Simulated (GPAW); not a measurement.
# Cost against accuracy in the optics of SiO2

Settings are changed, step by step, from a base run on SiO2.

Calculated with GPAW 26.7.0; DFT, PBE, plane-wave PAW (GPAW data sets), scalar-relativistic, RPA, optical limit.

## (1) Starting point

Symmetry: P3_221, No. 154, trigonal system. The conventional cell has a = 4.916 Å, b = 4.916 Å, c = 5.408 Å, α = 90.00°, β = 90.00°, γ = 120.00°. Nearest to Si lie 4 O at 1.61 Å. O has 2 Si at 1.61 Å nearest. Farther neighbours and most contacts between anions are not listed.

As a file:

```cif
data_structure
_symmetry_space_group_name_H-M 'P 1'
_symmetry_Int_Tables_number 1
_cell_length_a 4.9164
_cell_length_b 4.9164
_cell_length_c 5.4084
_cell_angle_alpha 90.000
_cell_angle_beta 90.000
_cell_angle_gamma 120.000
_cell_volume 113.21
loop_
_atom_site_label
_atom_site_type_symbol
_atom_site_fract_x
_atom_site_fract_y
_atom_site_fract_z
_atom_site_occupancy
Si1 Si 0.53027 0.53027 0.00000 1
Si2 Si 0.00000 0.46973 0.33333 1
Si3 Si 0.46973 0.00000 0.66667 1
O4 O 0.58646 0.85404 0.88109 1
O5 O 0.14596 0.73242 0.54775 1
O6 O 0.26758 0.41354 0.21442 1
O7 O 0.85404 0.58646 0.11891 1
O8 O 0.73242 0.14596 0.45225 1
O9 O 0.41354 0.26758 0.78558 1
```

## (2) Ground state

The self-consistent density comes first; it also tells whether there is a gap, which decides the occupations and the need for a Drude term.

This step: DFT, PBE, plane-wave PAW (GPAW data sets), scalar-relativistic, ground state (GPAW 26.7.0).

gs.py reads:

```python
from ase import Atoms
from ase.dft.bandgap import bandgap
from gpaw import GPAW, PW, FermiDirac

atoms = Atoms(['Si', 'Si', 'Si', 'O', 'O', 'O', 'O', 'O', 'O'],
              cell=[[4.916360000000, 0.000000000000, 0.000000000000],
                    [-2.458180000000, 4.257692654100, 0.000000000000],
                    [0.000000000000, 0.000000000000, 5.408400000000]],
              scaled_positions=[[0.530270000000, 0.530270000000, 0.000000000000],
                                [0.000000000000, 0.469730000000, 0.333333333300],
                                [0.469730000000, 0.000000000000, 0.666666666700],
                                [0.586460000000, 0.854040000000, 0.881086666700],
                                [0.145960000000, 0.732420000000, 0.547753333300],
                                [0.267580000000, 0.413540000000, 0.214420000000],
                                [0.854040000000, 0.586460000000, 0.118913333300],
                                [0.732420000000, 0.145960000000, 0.452246666700],
                                [0.413540000000, 0.267580000000, 0.785580000000]],
              pbc=[True, True, True])
atoms.calc = GPAW(mode=PW(550), xc='PBE', kpts={'size': (6, 6, 5), 'gamma': True},
                  occupations=FermiDirac(0.05), maxiter=150, txt='gs.txt')
print('energy (eV)', atoms.get_potential_energy())
print('Fermi level (eV)', atoms.calc.get_fermi_level())
print('valence electrons', atoms.calc.get_number_of_electrons())
print('gap (eV)', bandgap(atoms.calc, output=None)[0])
print('direct gap (eV)', bandgap(atoms.calc, direct=True, output=None)[0])
atoms.calc.write('gs.gpw')
```

The run is started by

```sh
$ OMP_NUM_THREADS=1 python gs.py
```

Numbers of over 12 decimals in the logs are rounded to 6 here.

The log of the run:

```text
__  _  _
 | _ |_)|_||  |
 |__||  | ||/\| - 26.7.0

Versions:
  Python: 3.12.14
  ASE:    3.29.0
  Numpy:  2.5.5
  Scipy:  1.18.1
  Libxc:  7.0.0

Input parameters:
  mode=PW(ecut=550.0),
  kpts=MonkhorstPack(size=(6, 6, 5), gamma=True),
  maxiter=150,
  occupations=Occupations(name='fermi-dirac', width=0.05, fixmagmom=False),
  xc=XC(name='PBE')

Diagonalizing LCAO Hamiltonian
Converting LCAO to pw mode

[...]
|         31 |        13.655 |     0.000 |
|         32 |        14.518 |     0.000 |

Gap: 6.010 eV
Transition (v -> c):
  (s=0, k=36, n=23, [0.33, 0.33, 0.00]) -> (s=0, k=0, n=24, [0.00, 0.00, 0.00])
Direct/indirect transitions are different
Direct gap: 6.330 eV
Transition at: (s=0, k=0, n=23, [0.00, 0.00, 0.00])

--- standard output ---
energy (eV) -70.355975
Fermi level (eV) 2.681039
valence electrons 48.0
gap (eV) 6.010498
direct gap (eV) 6.329880
[key lines of the parts left out:]
Converged in 9 steps
Free energy:     -70.355975
dipole moment: (-5.237186, -9.071072, -11.522469)  # |e|*Ang
```

It took 1.9 min on 1 thread of Arm Neoverse V1, shared host; peak memory 0.31 GiB.

This step gave:

```
energy                 : -70.3560 eV
Fermi energy           : 2.681 eV
gap on the k-mesh      : 6.010 eV
direct gap on the mesh : 6.330 eV
electrons              : 48
```

There is a gap, 6.01 eV on this mesh (points off the mesh can give less), so no carriers' term is needed.

## (3) Bands for the response

At the fixed density, many empty bands are solved on the mesh of the response, since the spectrum sums over them.

This step: DFT, PBE, plane-wave PAW (GPAW data sets), scalar-relativistic, bands at fixed density (GPAW 26.7.0).

nscf.py reads:

```python
from ase.dft.bandgap import bandgap
from gpaw import GPAW, FermiDirac

calc = GPAW('gs.gpw').fixed_density(kpts={'size': (6, 6, 5), 'gamma': True}, nbands=72, convergence={'bands': 66},
                                    occupations=FermiDirac(0.001), txt='nscf.txt')
print('gap (eV)', bandgap(calc, output=None)[0])
print('direct gap (eV)', bandgap(calc, direct=True, output=None)[0])
print('top band over the Fermi level (eV)', min(calc.get_eigenvalues(kpt=k)[65] for k in range(len(calc.get_ibz_k_points()))) - calc.get_fermi_level())
calc.write('full.gpw', mode='all')
```

The run is started by

```sh
$ OMP_NUM_THREADS=1 python nscf.py
```

The log of the run:

```text
Diagonalizing LCAO Hamiltonian
Converting LCAO to pw mode
convergence criteria:
- Maximum integral of absolute [eigenst]ate change: 4e-08 eV^2 / valence electron
maximum number of iterations: 150

SCF iterations
|iter     |      energy | eigst |  dens |
|iter:   1||             | +3.30 |       |
|iter:   2||             | +2.13 |       |
|iter:   3||             | +1.08 |       |
[...]
|iter:  19||             | -6.94 |       |
|iter:  20||             | -7.33 |       |
|iter:  21||             | -7.61c|       |
SCF steps: 21
  __  _  _
 | _ |_)|_||  |
 |__||  | ||/\| - 26.7.0

Versions:
  Python: 3.12.14
  ASE:    3.29.0
  Numpy:  2.5.5
  Scipy:  1.18.1
  Libxc:  7.0.0

Input parameters:
  mode=PW(ecut=550.0),
  convergence={'bands': 66},
  gpts=array([27, 27, 30]),
  kpts=MonkhorstPack(size=(6, 6, 5), gamma=True),
  maxiter=150,
  nbands=72,
  occupations=Occupations(name='fermi-dirac', width=0.001, fixmagmom=False),
  parallel={},
  xc=XC(name='PBE')

--- standard output ---
gap (eV) 6.010498
direct gap (eV) 6.329880
top band over the Fermi level (eV) 26.302198
```

Run time: 8.7 min. Hardware: 1 thread; peak memory 0.46 GiB.

## (4) Dielectric function, RPA

Transitions between filled and empty bands, summed over the zone, give the optical response, so mesh, band count and broadening shape it.

The induced potential is part of this response.

This step: DFT, PBE, plane-wave PAW (GPAW data sets), scalar-relativistic, RPA, optical limit (GPAW 26.7.0).

df.py reads:

```python
from gpaw.response.df import DielectricFunction

df = DielectricFunction('full.gpw', frequencies={'type': 'nonlinear', 'domega0': 0.03, 'omega2': 8},
                        ecut=50,
                        eta=0.12,
                        nbands=66,
                        txt='df.txt')
for direction in ['x', 'z']:
    df.get_dielectric_function(xc='RPA', direction=direction, filename=f'df_{direction}.csv')
```

The run is started by

```sh
$ OMP_NUM_THREADS=1 python df.py
```

The log of the run:

```text
Using integrator: PointIntegrator
NonLinearFrequencyDescriptor(from 0.000 to 48.709 eV, 462 points)
Nonperiodic BCs:  [False False False]
Using integrator: PointIntegrator
NonLinearFrequencyDescriptor(from 0.000 to 48.709 eV, 462 points)
Nonperiodic BCs:  [False False False]

Calculating chi0 body with:
    Ground state adapter containing:
    Number of spins: 1
    Number of kpoints: 180
    Number of irreducible kpoints: 55
    Number of completely occupied states: 24
    Number of partially occupied states: 24

    Linear response parametrization:
    q_c: [0.0, 0.0, 0.0]
[...]
Calculating chi0 optical extensions with:
    Ground state adapter containing:
    Number of spins: 1
    Number of kpoints: 180
    Number of irreducible kpoints: 55
    Number of completely occupied states: 24
    Number of partially occupied states: 24

    Linear response parametrization:
    Number of frequency points: 462
    Planewave cutoff: 50.0
    Number of bands: 66
    Number of planewaves: 85
    Broadening (eta): 0.12
Integrating chi0 head and wings.

Symmetries of q_c:
    Direct symmetries (Uq -> q): 2
    Indirect symmetries (TUq -> q): 2
In total 4 allowed symmetries.

55 groups of equivalent kpoints. 69.444444% reduction.

Integral kind: spectral function wings
```

Run time: 60 s. Hardware: 1 thread; peak memory 0.39 GiB.

Numbers from this step:

| Property | Result |
| --- | --- |
| electronic dielectric constant ε∞, mean over x, y and z (by symmetry where fewer were run) | 2.321 |

Sum at mesh points, not converged in k; values under the direct gap are tails of Lorentzian lines. Im ε against photon energy; read off at these points:

```csv
photon energy (eV),E ∥ x,E ∥ z
0.00,0,0
0.50,9.7e-4,0.00102
1.00,0.00197,0.00206
1.50,0.00302,0.00316
2.00,0.00416,0.00434
2.50,0.00541,0.00566
3.00,0.00683,0.00715
3.50,0.00849,0.00890
4.00,0.0105,0.0110
4.50,0.0130,0.0136
5.00,0.0162,0.0170
5.50,0.0206,0.0217
6.00,0.0273,0.0287
6.50,0.0409,0.0408
7.00,0.0719,0.0698
7.50,0.249,0.241
8.00,0.605,0.764
8.50,0.689,0.713
9.00,1.29,1.63
9.50,1.95,2.57
9.68,2.23,3.10
10.00,2.72,2.81
10.50,2.95,2.32
11.00,2.37,2.27
11.50,1.95,1.77
12.00,1.81,2.06
12.50,1.90,1.77
13.00,1.89,2.07
13.50,1.87,1.80
```

The Im ε (E ∥ x) has its highest peak at 10.4 eV. 

## (5) ALDA kernel with scissors of 2 eV

ALDA on top of RPA lets exchange and correlation respond too.

This step: DFT, PBE, plane-wave PAW (GPAW data sets), scalar-relativistic, linear-response TDDFT with the ALDA kernel, optical limit (GPAW 26.7.0).

df.py, as its differences from that of step 4:

```diff
@@ -6,4 +6,5 @@
                         nbands=66,
+                        eshift=2,
                         txt='df.txt')
 for direction in ['x', 'z']:
-    df.get_dielectric_function(xc='RPA', direction=direction, filename=f'df_{direction}.csv')
+    df.get_dielectric_function(xc='ALDA', direction=direction, filename=f'df_{direction}.csv')
```

The run is started by

```sh
$ OMP_NUM_THREADS=1 python df.py
```

The log of the run:

```text
Using integrator: PointIntegrator
NonLinearFrequencyDescriptor(from 0.000 to 48.709 eV, 462 points)
Nonperiodic BCs:  [False False False]
Using integrator: PointIntegrator
NonLinearFrequencyDescriptor(from 0.000 to 48.709 eV, 462 points)
Nonperiodic BCs:  [False False False]

Calculating chi0 body with:
    Ground state adapter containing:
    Number of spins: 1
    Number of kpoints: 180
    Number of irreducible kpoints: 55
    Number of completely occupied states: 24
    Number of partially occupied states: 24

    Linear response parametrization:
    q_c: [0.0, 0.0, 0.0]
[...]
Calculating chi0 optical extensions with:
    Ground state adapter containing:
    Number of spins: 1
    Number of kpoints: 180
    Number of irreducible kpoints: 55
    Number of completely occupied states: 24
    Number of partially occupied states: 24

    Linear response parametrization:
    Number of frequency points: 462
    Planewave cutoff: 50.0
    Number of bands: 66
    Number of planewaves: 85
    Broadening (eta): 0.12
Integrating chi0 head and wings.

Symmetries of q_c:
    Direct symmetries (Uq -> q): 2
    Indirect symmetries (TUq -> q): 2
In total 4 allowed symmetries.

55 groups of equivalent kpoints. 69.444444% reduction.

Integral kind: spectral function wings
```

Wall time 87 s (1 thread); peak memory 0.75 GiB.

Read-outs, printed or worked out from the files:

- electronic dielectric constant ε∞, mean over x, y and z (by symmetry where fewer were run): 2.199

The runs together, line E ∥ x. Table of Im ε, E ∥ x by photon energy; read off at these points:

```
photon energy (eV)  base run  ALDA kernel with scissors of 2 eV
              0.00         0                                  0
              0.50    9.7e-4                             6.3e-4
              1.00   0.00197                            0.00128
              1.50   0.00302                            0.00194
              2.00   0.00416                            0.00264
              2.50   0.00541                            0.00339
              3.00   0.00683                            0.00421
              3.50   0.00849                            0.00511
              4.00    0.0105                            0.00612
              4.50    0.0130                            0.00728
              5.00    0.0162                            0.00864
              5.50    0.0206                             0.0103
              6.00    0.0273                             0.0123
              6.50    0.0409                             0.0148
              7.00    0.0719                             0.0181
              7.50     0.249                             0.0226
              8.00     0.605                             0.0296
              8.50     0.689                             0.0437
              9.00      1.29                             0.0758
              9.50      1.95                              0.251
             10.00      2.72                              0.628
             10.50      2.95                              0.717
             11.00      2.37                               1.36
             11.50      1.95                               2.06
             12.00      1.81                               2.87
             12.42      1.86                               3.13
             12.50      1.90                               3.00
             13.00      1.89                               2.38
             13.50      1.87                               2.02
```

ε∞ goes from 2.32 to 2.20, at about the same cost with the bands' step included (this step alone took 87 s, against 60 s). Kernel and scissors change together here, so their effects are mixed.

## (6) Outcome

```json
{
 "electronic dielectric constant ε∞, mean over x, y and z (by symmetry where fewer were run) (RPA)": "2.32"
}
```

What this shows: ε∞ moves in “ALDA kernel with scissors of 2 eV” (-5 %). On the mesh the gap is 6.01 eV and the least direct gap 6.33 eV, so on this mesh the band edges lie at different points. In the base spectrum excitons and phonon-assisted transitions are missing; PBE gaps are as a rule too small, which pulls the onset down and ε∞ up. In this version of GPAW the matrix elements of the optical limit are incomplete, which can lower ε − 1 by up to a tenth where first-row anions or d states rule, and shift it by more in d metals. In the base run the sum runs over mesh points 0.25 Å⁻¹ apart with no interpolation, so peaks are partly noise of the mesh and static values carry its error.

[Machine, clock and banner lines and Python warnings are left out of the logs.]

[Logs are printed without paths, hosts, clocks, repeated set-up lines and the standing remarks that a program may print on its own settings, such as how far it seeks lower states.]

[Hosts, paths, dates, database ids (printed as entryN), source tags and the programs' standing remarks are cut or masked in the printed files.]
